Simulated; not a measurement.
# Fe3RhN: parallel and opposed starts, part 2 of 2

Does Fe3RhN prefer parallel or opposed moments?

Plane-wave spin-polarised DFT; first run at PBEsol; each input names its own settings.

So far, largest site moment (μB): step 2 (start 1: ferro +++) 2.34; step 3 (order 2, typed as ferri ++−) 2.24; step 4 (start 3: antiferro q=(0,0,1/2) +−+−−+) 2.08.

### 5. Start 4: antiferro q=(0,1/2,1/2) +−+−+−

Level of this step: PBEsol; plane-wave spin-polarised DFT, collinear, PAW, self-consistent single point; PAW set soft_1.

The density is converged from the given moments; the state reached depends on that start.

This order needs a doubled cell of 10 atoms.

This run holds the same structure in another cell (b 3.839 → 7.679 Å, c 7.679 → 5.430 Å, α 90.0 → 45.0°).

The input, input.yaml:

```yaml
crystal:
  lattice:
    - [3.8394358033, 0.0, 0.0]
    - [0.0, 7.6788716066, 0.0]
    - [0.0, 3.8394358033, 3.8394358033]
  atoms:
    - { symbol: Fe, position: [0.0, 0.0, 0.5], spin: 2.8 }
    - { symbol: Fe, position: [0.0, 0.5, 0.5], spin: -2.8 }
    - { symbol: Fe, position: [0.5, 0.25, 0.0], spin: 2.8 }
    - { symbol: Fe, position: [0.5, 0.75, 0.0], spin: -2.8 }
    - { symbol: Fe, position: [0.5, 0.75, 0.5], spin: 2.8 }
    - { symbol: Fe, position: [0.5, 0.25, 0.5], spin: -2.8 }
    - { symbol: Rh, position: [0.0, 0.0, 0.0] }
    - { symbol: Rh, position: [0.0, 0.5, 0.0] }
    - { symbol: "N", position: [0.5, 0.0, 0.5] }
    - { symbol: "N", position: [0.5, 0.5, 0.5] }
magnetization:
  spin_polarized: true
kpoints:
  mp_grid: { grid: [10, 5, 10] }
hamiltonian:
  xc: pbesol
  pseudopotentials: { kind: paw, paw: { folder: soft_1 }, xc_functional: pbe }
scf:
  occupations: { method: fermi_dirac, width: 0.1 }
  lower_state_search: "off"
checkpoint:
  write: ground.run
  compress: false
  write_wavefunctions: false
  write_every: 100000
```

Run with:

```
$ dft run input.yaml --threads 4 --pin off --max-ram 8192MiB --backend cpu --events-out ev --progress --plain --runs-dir out
```

Numbers of over 12 decimals in the logs are rounded to 6 here.

What it wrote:

```text
[...]
Crystal: 10 atoms, lattice volume = 113.196 Å³
Basis set: ecut = 420 eV, 2233 PW (Γ)
Bands: 95, of which v1, the nominal top of the filled ones, is band 70 counted from 1 (69 counted from 0)
Symmetry: 4 space group operations
[...]
k-points: 108 of 500 (time reversal used)
[...]
Starting moments: Σ|m| = 16.8 μB on 6 of 10 sites
[...]
Per-site moments (μB) at R_I (Å): [(1.991326, 0.791884), (-1.991326, 0.791884), (2.070908, 0.791884), (-2.070908, 0.791884), (2.070908, 0.791884), (-2.070908, 0.791884), (-0.00854987, 1.119893), (0.00854987, 1.119893), (-0.00880761, 0.791884), (0.00880761, 0.791884)]
Free energy (F): -40128.353712 eV
[...]
Internal energy: -40127.917759 eV  (E = F + TS)
E sigma→0 (E₀):  -40128.135735 eV
Entropy (-TS):   -0.435953 eV (-43.595 meV/atom)
Fermi energy:    17.794854 eV
[...]
[key lines of the parts left out:]
SCF converged after 20 iterations
Magnetization: 0.0000 μB (70.0000 up, 70.0000 down)
```

Elapsed: 67 s, on 4 threads of Arm Neoverse V1, shared host; peak memory 1.5 GiB.

The run ends antiferromagnetic, with moments up to 2.07 μB, 43.3 meV an atom above the first run in free energy.

### 6. Start 5: antiferro q=(1/2,1/2,1/2) +−+−+−

The density is converged from the given moments; the state reached depends on that start.

This order needs a doubled cell of 10 atoms.

This run holds the same structure in another cell (a 3.839 → 7.679 Å, b 7.679 → 5.430 Å, α 45.0 → 60.0°, β 90.0 → 45.0°, γ 90.0 → 45.0°).

input.yaml, the sections that differ from step 5:

```yaml
crystal:
  lattice:
    - [7.6788716066, 0.0, 0.0]
    - [3.8394358033, 3.8394358033, 0.0]
    - [3.8394358033, 0.0, 3.8394358033]
  atoms:
    - { symbol: Fe, position: [0.5, 0.5, 0.5], spin: 2.8 }
    - { symbol: Fe, position: [0.0, 0.5, 0.5], spin: -2.8 }
    - { symbol: Fe, position: [0.0, 0.5, 0.0], spin: 2.8 }
    - { symbol: Fe, position: [0.5, 0.5, 0.0], spin: -2.8 }
    - { symbol: Fe, position: [0.0, 0.0, 0.5], spin: 2.8 }
    - { symbol: Fe, position: [0.5, 0.0, 0.5], spin: -2.8 }
    - { symbol: Rh, position: [0.0, 0.0, 0.0] }
    - { symbol: Rh, position: [0.5, 0.0, 0.0] }
    - { symbol: "N", position: [0.75, 0.5, 0.5] }
    - { symbol: "N", position: [0.25, 0.5, 0.5] }
kpoints:
  mp_grid: { grid: [5, 10, 10] }
# magnetization, hamiltonian, scf, checkpoint: as in step 5
```

What it wrote:

```text
[...]
Crystal: 10 atoms, lattice volume = 113.196 Å³
Basis set: ecut = 420 eV, 2229 PW (Γ)
Bands: 95, of which v1, the nominal top of the filled ones, is band 70 counted from 1 (69 counted from 0)
Symmetry: 12 space group operations
[...]
k-points: 58 of 500
[...]
Starting moments: Σ|m| = 16.8 μB on 6 of 10 sites
[...]
Free energy (F): -40128.180852 eV
[...]
Internal energy: -40127.783279 eV  (E = F + TS)
E sigma→0 (E₀):  -40127.982066 eV
Entropy (-TS):   -0.397573 eV (-39.757 meV/atom)
Fermi energy:    17.838834 eV
[...]
[key lines of the parts left out:]
SCF converged after 16 iterations
Magnetization: 0.0000 μB (70.0000 up, 70.0000 down)
```

The job ended after 14 s (4 threads; peak memory 1.1 GiB; 55 s of CPU time).

The run ends antiferromagnetic, with moments up to 2.01 μB, 60.6 meV an atom above the first run in free energy.

### 7. The states side by side

Lowest of the starts tried; no proof of the ground state. Ranking, by row:

| typed order | final state | order kept | energy over the lowest (meV an atom) | energy (meV a magnetic atom) | largest moment (μB) | net moment (μB a cell) | atoms |
| --- | --- | --- | --- | --- | --- | --- | --- |
| ferro +++ | ferromagnetic | yes | 0 | 0 | 2.336 | 8.486 | 5 |
| antiferro q=(0,0,1/2) +-+--+ | antiferromagnetic | yes | 40.26 | 67.1 | 2.076 | 0 | 10 |
| antiferro q=(0,1/2,1/2) +-+-+- | antiferromagnetic | yes | 43.31 | 72.19 | 2.071 | 0 | 10 |
| ferri ++- | ferrimagnetic | yes | 52.42 | 87.38 | 2.242 | 3.179 | 5 |
| antiferro q=(1/2,1/2,1/2) +-+-+- | antiferromagnetic | yes | 60.6 | 101 | 2.007 | 0 | 10 |

### 8. What came out

| Quantity | Value |
| --- | --- |
| lowest state found | ferromagnetic (typed ferro +++) |
| largest site moment in that state | 2.34 μB |
| net moment a cell in that state | 8.49 μB |
| next state | antiferromagnetic, 67.1 meV a magnetic atom higher |

Of the runs that finished, the ferromagnetic state from the start «ferro +++» lies lowest, with moments up to 2.34 μB, 67 meV a magnetic atom below the next, an antiferromagnetic state. A coupling run on the lowest state with moments reads a negative rotation (-3.5 meV a cell at q = (0.00, 0.00, 0.40) of its cell, a point of a coarse mesh), so another order, collinear or not, may lie lower; for orders in the ranking the self-consistent energies outweigh this reading.

To bear in mind: Only free energies at a smearing of 0.1 eV are compared; with states at the Fermi level the differences shift at zero width. Only 5 distinct collinear end states were compared; further patterns, canted and longer-period orders are not in the ranking. The cell is a computed entry of a database, at its computed volume; whether it is the phase that this substance takes at low temperature was not checked, so the results belong to this structure alone. The self-consistent state leaves out spin–orbit coupling, though moments sit on 4d or 5d atoms. The program's own search for lower states was off in the run that this rests on.

[Logs and program files are shortened in this print: banners, set-up blocks, solver, clock and traceback lines can be left out without a mark of their own.]

[Logs are printed without paths, hosts, clocks, repeated set-up lines and the standing remarks that a program may print on its own settings, such as how far it seeks lower states.]

[Hosts, paths, dates, database ids (printed as entryN), source tags and the programs' standing remarks are cut or masked in the printed files.]

[Where a cell is said to come from a database of computed structures, the database is the Materials Project.]
